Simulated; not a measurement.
# Mn_B (−2) in a 54-atom cell of BP (F-43m)

How does the lattice of BP (F-43m) respond to Mn_B at charge −2, and which states lie at the filling edge? The model is a cell of 54 host atoms with 1 B taken out and 1 Mn put in.

Calculated with an electronic-structure code; plane-wave PAW DFT, r2SCAN; relaxation and single points of a defect supercell at fixed charge in a uniform background.

## Step 1: The starting structure

The cell holds 54 atoms: 26 B, 27 P and 1 Mn. Its edges and angles: a = 9.623 Å, b = 9.623 Å, c = 9.623 Å, α = 60.0°, β = 60.0°, γ = 60.0°. It derives from BP (space group F-43m). Nearest the centre at fractional (0.667, 0.333, 0.667): Mn47 at 0.00 Å, P22 at 1.96 Å, P40 at 1.96 Å, P24 at 1.96 Å, P28 at 1.96 Å, B41 at 3.21 Å, B35 at 3.21 Å, B29 at 3.21 Å. The cell carries charge −2.

The host's dielectric constants go in as inputs: 9.31 for the electrons alone, 9.42 with the ions, computed on the host (DFPT, PBEsol, on the r2SCAN cell), and a cell off the functional's own equilibrium shifts the ionic part.

The cell's shortest repeat is 9.6 Å.

The total moment is held at 2 μB.

## Step 2: Relaxing the atoms, r2SCAN

Each atom starts 0.05 Å or so off its site in a random direction: a symmetric start keeps its symmetry, and would miss off-centre moves and Jahn–Teller distortions. Forces are taken on a 2×2×2 shifted mesh. The cell holds 2 electrons more than the neutral one, with a uniform background that keeps it neutral on the whole. The moment is locked at 2 μB to get this spin state; other moments, where tried, are runs of their own.

Input file qm2_M2.relax/input.yaml:

```yaml
crystal:
  lattice:
    - [0.0, 6.80455623, 6.80455623]
    - [6.80455623, 0.0, 6.80455623]
    - [6.80455623, 6.80455623, 0.0]
  atoms:
    - { symbol: B, position: [0.0, 0.0, 0.0] }
    - { symbol: P, position: [0.25, 0.25, 0.25] }
    - { symbol: B, position: [0.0, 0.0, 0.33333333] }
    - { symbol: P, position: [0.25, 0.25, 0.58333333] }
    - { symbol: B, position: [0.0, 0.0, 0.66666667] }
    - { symbol: P, position: [0.25, 0.25, 0.91666667] }
    - { symbol: B, position: [0.0, 0.33333333, 0.0] }
    - { symbol: P, position: [0.25, 0.58333333, 0.25] }
    - { symbol: B, position: [0.0, 0.33333333, 0.33333333] }
    - { symbol: P, position: [0.25, 0.58333333, 0.58333333] }
    - { symbol: B, position: [0.0, 0.33333333, 0.66666667] }
    - { symbol: P, position: [0.25, 0.58333333, 0.91666667] }
    - { symbol: B, position: [0.0, 0.66666667, 0.0] }
    - { symbol: P, position: [0.25, 0.91666667, 0.25] }
    - { symbol: B, position: [0.0, 0.66666667, 0.33333333] }
    - { symbol: P, position: [0.25, 0.91666667, 0.58333333] }
    - { symbol: B, position: [0.0, 0.66666667, 0.66666667] }
    - { symbol: P, position: [0.25, 0.91666667, 0.91666667] }
    - { symbol: B, position: [0.33333333, 0.0, 0.0] }
    - { symbol: P, position: [0.58333333, 0.25, 0.25] }
    - { symbol: B, position: [0.33333333, 0.0, 0.33333333] }
    - { symbol: P, position: [0.58333333, 0.25, 0.58333333] }
    - { symbol: B, position: [0.33333333, 0.0, 0.66666667] }
    - { symbol: P, position: [0.58333333, 0.25, 0.91666667] }
    - { symbol: B, position: [0.33333333, 0.33333333, 0.0] }
    - { symbol: P, position: [0.58333333, 0.58333333, 0.25] }
    - { symbol: B, position: [0.33333333, 0.33333333, 0.33333333] }
    - { symbol: P, position: [0.58333333, 0.58333333, 0.58333333] }
    - { symbol: B, position: [0.33333333, 0.33333333, 0.66666667] }
    - { symbol: P, position: [0.58333333, 0.58333333, 0.91666667] }
    - { symbol: B, position: [0.33333333, 0.66666667, 0.0] }
    - { symbol: P, position: [0.58333333, 0.91666667, 0.25] }
    - { symbol: B, position: [0.33333333, 0.66666667, 0.33333333] }
    - { symbol: P, position: [0.58333333, 0.91666667, 0.58333333] }
    - { symbol: B, position: [0.33333333, 0.66666667, 0.66666667] }
    - { symbol: P, position: [0.58333333, 0.91666667, 0.91666667] }
    - { symbol: B, position: [0.66666667, 0.0, 0.0] }
    - { symbol: P, position: [0.91666667, 0.25, 0.25] }
    - { symbol: B, position: [0.66666667, 0.0, 0.33333333] }
    - { symbol: P, position: [0.91666667, 0.25, 0.58333333] }
    - { symbol: B, position: [0.66666667, 0.0, 0.66666667] }
    - { symbol: P, position: [0.91666667, 0.25, 0.91666667] }
    - { symbol: B, position: [0.66666667, 0.33333333, 0.0] }
    - { symbol: P, position: [0.91666667, 0.58333333, 0.25] }
    - { symbol: B, position: [0.66666667, 0.33333333, 0.33333333] }
    - { symbol: P, position: [0.91666667, 0.58333333, 0.58333333] }
    - { symbol: Mn, position: [0.66666667, 0.33333333, 0.66666667], spin: 2.0 }
    - { symbol: P, position: [0.91666667, 0.58333333, 0.91666667] }
    - { symbol: B, position: [0.66666667, 0.66666667, 0.0] }
    - { symbol: P, position: [0.91666667, 0.91666667, 0.25] }
    - { symbol: B, position: [0.66666667, 0.66666667, 0.33333333] }
    - { symbol: P, position: [0.91666667, 0.91666667, 0.58333333] }
    - { symbol: B, position: [0.66666667, 0.66666667, 0.66666667] }
    - { symbol: P, position: [0.91666667, 0.91666667, 0.91666667] }
  host:
    repeats: [3, 3, 3]
    atoms:
      - { symbol: B, position: [0.0, 0.0, 0.0] }
      - { symbol: P, position: [0.75, 0.75, 0.75] }
total_charge: -2
basis:
  ecutwfc: 500
  xc_grid: 2
hamiltonian:
  xc: r2scan
  pseudopotentials: { kind: paw, paw: { folder: soft_1 } }
kpoints:
  mp_grid: { grid: [2, 2, 2], shift: [0.5, 0.5, 0.5] }
magnetization:
  spin_polarized: true
  initial_magnetization: 2
  spin_locking: { lock_magnetization: hard }
scf:
  occupations: { method: fixed }
  max_iter: 80
output:
  forces: true
  charged_corrections:
    epsilon: 9.31
    static_epsilon: 9.42
    defect_position: [0.666667, 0.333333, 0.666667]
relax:
  f_tol: 0.02
  max_steps: 80
  random_displacement: { amplitude: 0.05, seed: 1777 }
checkpoint:
  write: "../qm2_M2.relax.run"
  compress: false
  write_wavefunctions: true
  write_every: 100000
```

The run is started by

```bash
$ dft run input.yaml --threads 4 --pin off --max-ram 7536MiB --backend cpu --events-out ev --progress --plain --runs-dir out
```

Numbers of over 12 decimals in the logs are rounded to 6 here.

What it wrote:

```text
[... repeated set-up lines and file paths are left out, and long positions are rounded to six places ...]
Warning: This run holds its total moment fixed (magnetization.spin_locking.lock_magnetization: hard) and mixes its density by anderson or broyden (scf.mixing.algorithm, typed or taken by auto). [...]
Engine: dft, aarch64-unknown-linux-gnu
Pseudopotentials: kind: paw
Pseudopotential: B, paw, valence charge 3, recommended cutoff 500 eV (meta_gga), soft_1/B.paw
Pseudopotential: P, paw, valence charge 5, recommended cutoff 500 eV (meta_gga), soft_1/P.paw
Pseudopotential: Mn, paw, valence charge 15, recommended cutoff 500 eV (meta_gga), soft_1/Mn.paw
Functional definition: r2SCAN
  parameter k0 = 0.174
  parameter k1 = 0.065
  parameter a1 = 4.9479
  exchange = r2scan_x(k0 = k0, k1 = k1, a1 = a1)
  correlation = r2scan_c
Crystal: 54 atoms, lattice volume = 630.129 Å³
Basis set: ecut = 500 eV, 16049 PW (Γ), exchange–correlation on 144×144×144 points (8 copies of the dense FFT grid, shifted against one another)
Bands: 170, of which v1, the nominal top of the filled ones, is band 115 counted from 1 (114 counted from 0)
Symmetry: 1 space group operations
k-points: 4 of 8 (time reversal used)
Non-local potential: B, projectors of the file, l = 0: 2, l = 1: 2, l = 2: 1
Non-local potential: P, projectors of the file, l = 0: 2, l = 1: 2, l = 2: 1
Non-local potential: Mn, projectors of the file, l = 0: 3, l = 1: 2, l = 2: 3, l = 3: 1
PAW form: soft (Blöchl's): semilocal exchange-correlation on the pseudo side does not see the compensation charge
PAW frozen core: B, regenerated for the run's functional (the file was generated under x = pbe(κ = 0.804, μ = 0.219515), c = pbe(β = 0.066725))
PAW frozen core: P, regenerated for the run's functional (the file was generated under x = pbe(κ = 0.804, μ = 0.219515), c = pbe(β = 0.066725))
PAW frozen core: Mn, regenerated for the run's functional (the file was generated under x = pbe(κ = 0.804, μ = 0.219515), c = pbe(β = 0.066725))
PAW one-centre angular grid: B, 302 points (default); XC on 223 of its mesh's 2233 points in the sphere
PAW one-centre angular grid: P, 302 points (default); XC on 160 Gauss nodes
PAW one-centre angular grid: Mn, 590 points (default); XC on 160 Gauss nodes
Initial density: superposition of atomic densities (chi_scale 0.1, normalization cell, long waves kept (reshape's long-wave potential 0.16 eV rms))
Starting moments: Σ|m| = 2 μB on 1 of 54 sites
Initial wavefunctions: pseudopotential atomic-orbital guess
Functional: x = r2scan, c = r2scan; τ floored in thin density (d = 2e-4 eV/Å³)
SCF iter   1: F=—  HF=-28489.312013 eV  |F-HF|=—  |Δ(HF+E_count)|=         —  Δρ=7.37e-2 (↑5.10e-2 ↓7.37e-2)  dr2=1.43e2  dr2_τ=1.66e0  dr2_m=1.48e0  M=2.000 μB ∫|m|=2.015 μB  β_m=1.20  ethr=3.10e-3  ⟨swp⟩=5.8  Hψ=5044  notcnv=0  defer=411
preconditioner: auto → Resta (q_TF=auto, 2.306 Å⁻¹)  ε∞=4.6  [insulator: Δε(μ)=0.061 eV  Ē_g=11.641 eV  n_scr=136 (ndim 8)  ℏωp=22.0 eV  f_vac=0.000  ε∞_Penn≈4.6]
spin=Collinear: Resta preconditioning applied to the charge; magnetization (m = ρ↑ − ρ↓) channel mixes plain (no charge-response kernel on spin).
SCF iter   2: F=—  HF=-28478.170691 eV  |F-HF|=—  |Δ(HF+E_count)|=    1.11e1  Δρ=5.39e-2 (↑5.38e-2 ↓5.39e-2)  dr2=7.07e1  dr2_τ=4.60e-1  dr2_m=4.41e-2  M=2.000 μB ∫|m|=2.074 μB  β_m=1.20  ethr=3.10e-3  ⟨swp⟩=5.5  Hψ=2666  notcnv=0  defer=407  κ⁻¹=1.0e0(r=1)
SCF iter   3: F=—  HF=-28473.893573 eV  |F-HF|=—  |Δ(HF+E_count)|=    4.28e0  Δρ=2.97e-2 (↑2.97e-2 ↓2.53e-2)  dr2=2.61e1  dr2_τ=4.04e-2  dr2_m=2.08e-1  M=2.000 μB ∫|m|=2.120 μB  β_m=1.20  ethr=3.10e-3  ⟨swp⟩=3.9  Hψ=2458  notcnv=0  defer=406  κ⁻¹=1.4e-2(r=2)
SCF iter   4: F=—  HF=-28470.569276 eV  |F-HF|=—  |Δ(HF+E_count)|=    3.32e0  Δρ=1.51e-2 (↑1.51e-2 ↓1.01e-2)  dr2=2.41e0  dr2_τ=1.81e-2  dr2_m=3.19e-1  M=2.000 μB ∫|m|=2.241 μB  β_m=1.20  ethr=3.10e-3  ⟨swp⟩=3.0  Hψ=2439  notcnv=0  defer=411  κ⁻¹=7.1e-3(r=3)
SCF iter   5: F=—  HF=-28470.832074 eV  |F-HF|=—  |Δ(HF+E_count)|=   2.63e-1  Δρ=6.96e-3 (↑6.96e-3 ↓5.18e-3)  dr2=1.00e0  dr2_τ=4.74e-3  dr2_m=2.87e-2  M=2.000 μB ∫|m|=2.211 μB  β_m=1.20  ethr=1.05e-3  ⟨swp⟩=2.5  Hψ=2374  notcnv=0  defer=414  κ⁻¹=6.6e-4(r=4)
SCF iter   6: F=—  HF=-28470.780564 eV  |F-HF|=—  |Δ(HF+E_count)|=   5.15e-2  Δρ=3.02e-3 (↑3.02e-3 ↓2.64e-3)  dr2=1.63e-1  dr2_τ=9.63e-4  dr2_m=1.16e-2  M=2.000 μB ∫|m|=2.144 μB  β_m=1.20  ethr=4.35e-4  ⟨swp⟩=2.6  Hψ=1925  notcnv=0  defer=424  κ⁻¹=2.3e-4(r=5)
SCF iter   7: F=—  HF=-28470.819086 eV  |F-HF|=—  |Δ(HF+E_count)|=   3.85e-2  Δρ=8.92e-4 (↑8.40e-4 ↓8.92e-4)  dr2=1.31e-2  dr2_τ=2.63e-4  dr2_m=1.09e-3  M=2.000 μB ∫|m|=2.146 μB  β_m=1.20  ethr=7.10e-5  ⟨swp⟩=2.5  Hψ=2367  notcnv=0  defer=424  κ⁻¹=2.4e-5(r=6)
SCF iter   8: F=—  HF=-28470.825775 eV  |F-HF|=—  |Δ(HF+E_count)|=   6.69e-3  Δρ=6.20e-4 (↑6.20e-4 ↓5.35e-4)  dr2=7.18e-3  dr2_τ=1.01e-4  dr2_m=9.67e-5  M=2.000 μB ∫|m|=2.148 μB  β_m=1.20  ethr=5.69e-6  ⟨swp⟩=2.4  Hψ=1920  notcnv=0  defer=424  κ⁻¹=4.4e-6(r=7)
SCF iter   9: F=—  HF=-28470.828111 eV  |F-HF|=—  |Δ(HF+E_count)|=   2.34e-3  Δρ=3.59e-4 (↑3.59e-4 ↓2.31e-4)  dr2=1.56e-3  dr2_τ=1.99e-5  dr2_m=1.05e-4  M=2.000 μB ∫|m|=2.147 μB  β_m=1.20  ethr=3.12e-6  ⟨swp⟩=2.6  Hψ=2021  notcnv=0  defer=424  κ⁻¹=8.8e-7(r=8)
SCF iter  10: F=—  HF=-28470.828487 eV  |F-HF|=—  |Δ(HF+E_count)|=   3.77e-4  Δρ=1.46e-4 (↑1.26e-4 ↓1.46e-4)  dr2=2.78e-4  dr2_τ=3.95e-6  dr2_m=4.61e-6  M=2.000 μB ∫|m|=2.145 μB  β_m=1.20  ethr=6.79e-7  ⟨swp⟩=2.5  Hψ=1530  notcnv=0  defer=424  κ⁻¹=6.5e-7(r=8)
SCF iter  11: F=—  HF=-28470.828661 eV  |F-HF|=—  |Δ(HF+E_count)|=   1.73e-4  Δρ=5.25e-5 (↑5.25e-5 ↓3.88e-5)  dr2=2.24e-5  dr2_τ=3.20e-7  dr2_m=3.66e-6  M=2.000 μB ∫|m|=2.143 μB  β_m=1.20  ethr=1.21e-7  ⟨swp⟩=2.5  Hψ=1960  notcnv=0  defer=424  κ⁻¹=1.3e-6(r=8)
SCF iter  12: F=—  HF=-28470.828687 eV  |F-HF|=—  |Δ(HF+E_count)|=   2.59e-5  Δρ=2.60e-5 (↑1.71e-5 ↓2.60e-5)  dr2=1.70e-5  dr2_τ=8.77e-8  dr2_m=2.97e-7  M=2.000 μB ∫|m|=2.143 μB  β_m=1.20  ethr=4.35e-9  ⟨swp⟩=5.4  Hψ=3678  notcnv=0  κ⁻¹=2.4e-6(r=8)
SCF iter  13: F=-28470.828696 eV  HF=-28470.828691 eV  |F-HF|=5.45e-6  |Δ(HF+E_count)|=   4.05e-6  Δρ=9.83e-6 (↑5.95e-6 ↓9.83e-6)  dr2=1.26e-6  dr2_τ=2.49e-8  dr2_m=1.09e-7  M=2.000 μB ∫|m|=2.142 μB  ethr=4.35e-9  ⟨swp⟩=3.0  Hψ=3574  notcnv=0
SCF 1 converged in 13 iterations: F = -28470.828696 eV  dr2 = 1.26e-6
  greatest PAW one-centre occupation: 1.001 electrons in one spin orbital (limit 2), on the Mn atom at site 46 (counted from 0), in its partial waves of l = 1
[...]
relax step   7: F+E_penalty+E_count = -28472.99538265 eV  Δ(F+E_penalty+E_count) = -1.661e-4 eV  max|allowed force component| = 6.710e-3 eV/Å  Δτ_max = 0.0026 Å  (7 SCF iters, accepted)
SCF iter   1: F=—  HF=-28472.995386 eV  |F-HF|=—  |Δ(HF+E_count)|=         —  Δρ=3.81e-5 (↑3.44e-5 ↓3.81e-5)  dr2=1.47e-5  dr2_τ=7.60e-6  dr2_m=3.38e-6  M=2.000 μB ∫|m|=2.240 μB  β_m=1.20  ethr=4.17e-8  ⟨swp⟩=5.1  Hψ=2746  notcnv=0  defer=424
SCF iter   2: F=—  HF=-28472.995411 eV  |F-HF|=—  |Δ(HF+E_count)|=   2.43e-5  Δρ=2.50e-5 (↑2.50e-5 ↓2.18e-5)  dr2=1.03e-5  dr2_τ=4.85e-8  dr2_m=1.85e-7  M=2.000 μB ∫|m|=2.240 μB  β_m=1.20  ethr=6.38e-9  ⟨swp⟩=2.2  Hψ=2346  notcnv=0  defer=424  κ⁻¹=1.0e0(r=1)
SCF iter   3: F=—  HF=-28472.995411 eV  |F-HF|=—  |Δ(HF+E_count)|=   4.97e-7  Δρ=1.96e-5 (↑1.96e-5 ↓1.78e-5)  dr2=7.99e-6  dr2_τ=3.24e-8  dr2_m=3.00e-8  M=2.000 μB ∫|m|=2.240 μB  β_m=1.20  ethr=4.46e-9  ⟨swp⟩=2.0  Hψ=1090  notcnv=0  defer=424  κ⁻¹=2.0e-1(r=2)
SCF iter   4: F=—  HF=-28472.995411 eV  |F-HF|=—  |Δ(HF+E_count)|=   5.36e-8  Δρ=1.25e-5 (↑1.25e-5 ↓1.20e-5)  dr2=2.88e-6  dr2_τ=1.67e-8  dr2_m=1.67e-8  M=2.000 μB ∫|m|=2.240 μB  β_m=1.20  ethr=3.47e-9  ⟨swp⟩=2.0  Hψ=1035  notcnv=0  defer=424  κ⁻¹=2.5e-2(r=3)
SCF iter   5: F=—  HF=-28472.995411 eV  |F-HF|=—  |Δ(HF+E_count)|=   3.59e-7  Δρ=4.18e-6 (↑2.84e-6 ↓4.18e-6)  dr2=2.46e-7  dr2_τ=1.83e-9  dr2_m=9.90e-9  M=2.000 μB ∫|m|=2.240 μB  β_m=1.20  ethr=1.25e-9  ⟨swp⟩=2.0  Hψ=1898  notcnv=0  defer=424  κ⁻¹=3.2e-3(r=4)
SCF iter   6: F=-28472.995412 eV  HF=-28472.995412 eV  |F-HF|=3.60e-8  |Δ(HF+E_count)|=   1.25e-7  Δρ=2.03e-6 (↑1.91e-6 ↓2.03e-6)  dr2=7.87e-8  dr2_τ=3.69e-10  dr2_m=1.23e-9  M=2.000 μB ∫|m|=2.240 μB  ethr=4.35e-11  ⟨swp⟩=5.0  Hψ=3907  notcnv=0
SCF 8 converged in 6 iterations: F = -28472.995412 eV  dr2 = 7.87e-8
relax step   8: F+E_penalty+E_count = -28472.99541159 eV  Δ(F+E_penalty+E_count) = -2.895e-5 eV  max|allowed force component| = 2.939e-3 eV/Å  Δτ_max = 0.0009 Å  (6 SCF iters, accepted)
NSCF: frozen V_eff on 4 k-points
the band table was solved once a step of the walk had ended and its energy, with any forces and stress, was formed, with the checks that follow a solve (7892 applications of the Hamiltonian). They found nothing against the state; [...]
iter 1 solved again at ethr=3.42e-11 eV; its pass at ethr=3.10e-3 eV (dr2=7.88e-8 eV) is discarded
SCF iter   1: F=—  HF=-28472.995412 eV  |F-HF|=—  |Δ(HF+E_count)|=         —  Δρ=2.03e-6 (↑1.91e-6 ↓2.03e-6)  dr2=7.87e-8  dr2_τ=3.69e-10  dr2_m=1.24e-9  M=2.000 μB ∫|m|=2.240 μB  β_m=1.20  ethr=3.42e-11  ⟨swp⟩=1.0  Hψ=3792  notcnv=0
SCF iter   2: F=-28472.995412 eV  HF=-28472.995412 eV  |F-HF|=2.51e-8  |Δ(HF+E_count)|=   2.07e-8  Δρ=1.56e-6 (↑1.38e-6 ↓1.56e-6)  dr2=4.52e-8  dr2_τ=2.08e-10  dr2_m=2.96e-10  M=2.000 μB ∫|m|=2.240 μB  ethr=3.42e-11  ⟨swp⟩=3.9  Hψ=2988  notcnv=0
SCF 9 converged in 2 iterations: F = -28472.995412 eV  dr2 = 4.52e-8
NSCF: frozen V_eff on 4 k-points
the band table was solved once a step of the walk had ended and its energy, with any forces and stress, was formed, with the checks that follow a solve (5031 applications of the Hamiltonian). They found nothing against the state; [...]
SCF converged after 2 iterations
Stability not checked: this state was not tested for a lower state beside it, because the mixer in use, unlike msr1, does not test its closes by its own steps (another_mixer; see scf.mixing.algorithm and scf.lower_state_search)
Magnetization: 2.0000 μB (116.0000 up, 114.0000 down)
Absolute magnetization: 2.2450 μB (∫|ρ↑−ρ↓|, with the PAW one-centre terms)
Spin contamination: 0.0745 ħ² per cell (⟨S²⟩ above its minimum at these occupations)
Per-site moments (μB) at R_I (Å): [(0.00163437, 0.809682), (0.00483417, 0.800713), (0.00334778, 0.810305), [... 51 left out ...]
Free energy (F): -28472.995412 eV
Harris-Foulkes:  -28472.995412 eV  (|F-HF|=2.51e-8)
Internal energy: -28472.995412 eV  (E = F + TS)
E sigma→0 (E₀):  -28472.995412 eV
Fermi energy:    11.246745 (↑ 11.274429, ↓ 10.478483) eV
--- Per-component energies (eV) ---
  E_band       = 254.535803
  E_kinetic    = 3587.021056
  E_local      = -5151.913211  (includes V_loc(G=0)·N_el)
  E_nonlocal   = 1515.103622
  E_hartree    = 1952.865196
  E_xc         = -2841.369757
  E_vxc        = -3096.550756  (∫ρ·V_xc dr)
  E_paw        = -18696.785018  (= ΣΔE_a)
  E_vpaw       = -650.014853  (= ΣTr[D̂ρ^β])
  E_aug_tail   = 0.000085  (compensation charges beyond the density's cutoff)
  E_vtau       = 145.163380  (kinetic-family band-sum trace: ∫τ·v_τ [+ j·A + Jᵃ·Aᵃ] dr)
  E_ewald      = -8834.702103
  E_core_change = -3.215281  (= ΣΔE_core)
  E_smearing   = -0.000000  (= −TS)
  E_closure    = 0.000000  (closes the sum)
  E_deformation_potential = -33.132504  (in the stress; not in F)
  Σ components = -28472.995412   (vs F -28472.995412, Δ=0.00e0)
--- Forces (eV/Å), atoms counted from 1 ---
  atom   1  B      0.00169338     0.00011673    -0.00171456
  atom   2  P      0.00003316    -0.00075914     0.00014310
  [... 19 atoms left out ...]
  atom  22  P     -0.00014207     0.00109610     0.00057887
  [... 1 atom left out ...]
  atom  24  P      0.00170700     0.00033881    -0.00059666
  atom  25  B      0.00069055    -0.00001314     0.00057431
  [... 2 atoms left out ...]
  atom  28  P      0.00090004    -0.00044458     0.00128795
  atom  29  B      0.00095295     0.00037677     0.00021290
  [... 5 atoms left out ...]
  atom  35  B     -0.00060641    -0.00123301     0.00039545
  [... 4 atoms left out ...]
  atom  40  P     -0.00137379     0.00234660    -0.00020612
  atom  41  B     -0.00134422    -0.00068573     0.00158731
  [... 3 atoms left out ...]
  atom  45  B      0.00090167    -0.00007952     0.00006128
  [... 1 atom left out ...]
  atom  47  Mn    -0.00087510    -0.00207266    -0.00099204
  [... 7 atoms left out ...]
  max |Σ_I F_I| component: 4.08e-3 eV/Å
--- Charged-cell corrections in eV (Makov–Payne, q = -2.000 e, ε = 9.420) ---
  F (periodic)     = -28472.995412  (uncorrected; the corrections below are reported, never added to it)
  E_corr1          = +1.029977  (monopole, q²α_M/2εL)
  F Makov-Payne    = -28471.965435  (F + E_corr1; no measured alignment; for a localised charge, not one spread in a band: unchecked)
  no potential alignment in this run, which stands beside a crystal: run the host's input off dft write-host-input, and read the two finished runs by dft place-levels (neither reads a slab, a wire or a sheet, whose cell leaves a vacuum)
--- Band table (eV; the first three rows and the last of 8) ---
  k-point 0 ↑: bands = ["-71.2746", "-38.9439", "-38.8359", "-38.8354", [... 162 left out ...] "15.8886", "15.9608", "16.1767", "16.1775"]
  k-point 1 ↑: bands = ["-71.2746", "-38.9439", "-38.8359", "-38.8354", [... 162 left out ...] "15.8470", "15.9080", "16.0058", "16.0253"]
  [... further k-points left out ...]
--- Relaxed structure (8 steps of the walk, 7 accepted, 0 SCFs on fresh bases) ---
  F+E_penalty+E_count = -28472.99541159 eV   max|allowed force component| = 2.939e-3 eV/Å
  atoms:
    - { symbol: B, position: [0.000104, 0.000891, -0.000371] }
    - { symbol: P, position: [0.249801, 0.250249, 0.249486] }
    [... 19 atoms left out ...]
    - { symbol: P, position: [0.574369, 0.240912, 0.573974] }
    [... 1 atom left out ...]
    - { symbol: P, position: [0.580623, 0.247596, 0.928040] }
    - { symbol: B, position: [0.333271, 0.332799, 0.002419] }
    [... 2 atoms left out ...]
    - { symbol: P, position: [0.580795, 0.595081, 0.580543] }
    - { symbol: B, position: [0.329822, 0.332732, 0.665798] }
    [... 5 atoms left out ...]
    - { symbol: B, position: [0.333282, 0.669277, 0.665992] }
    [... 4 atoms left out ...]
    - { symbol: P, position: [0.928394, 0.247569, 0.580242] }
    - { symbol: B, position: [0.666010, -0.003371, 0.665642] }
    [... 3 atoms left out ...]
    - { symbol: B, position: [0.666175, 0.332669, 0.329490] }
    [... 1 atom left out ...]
    - { symbol: Mn, position: [0.663002, 0.329740, 0.662658] }
    [... 7 atoms left out ...]
```

The job ended after 10 min (4 threads of Arm Neoverse V1, shared host; peak memory 3.7 GiB; 39 min of CPU time).

(Part 1 of 2 ends here.)

[Logs are printed without paths, hosts, clocks, repeated set-up lines and the standing remarks that a program may print on its own settings, such as how far it seeks lower states.]

[Hosts, paths, dates, database ids (printed as entryN), source tags and the programs' standing remarks are cut or masked in the printed files.]

[A defect's name tells the site on which it was built; relaxed atoms can leave that site.]

[For some hosts the program warned that the k-mesh of the response run may be too coarse for force constants and the static dielectric constant; such warnings are not shown here.]
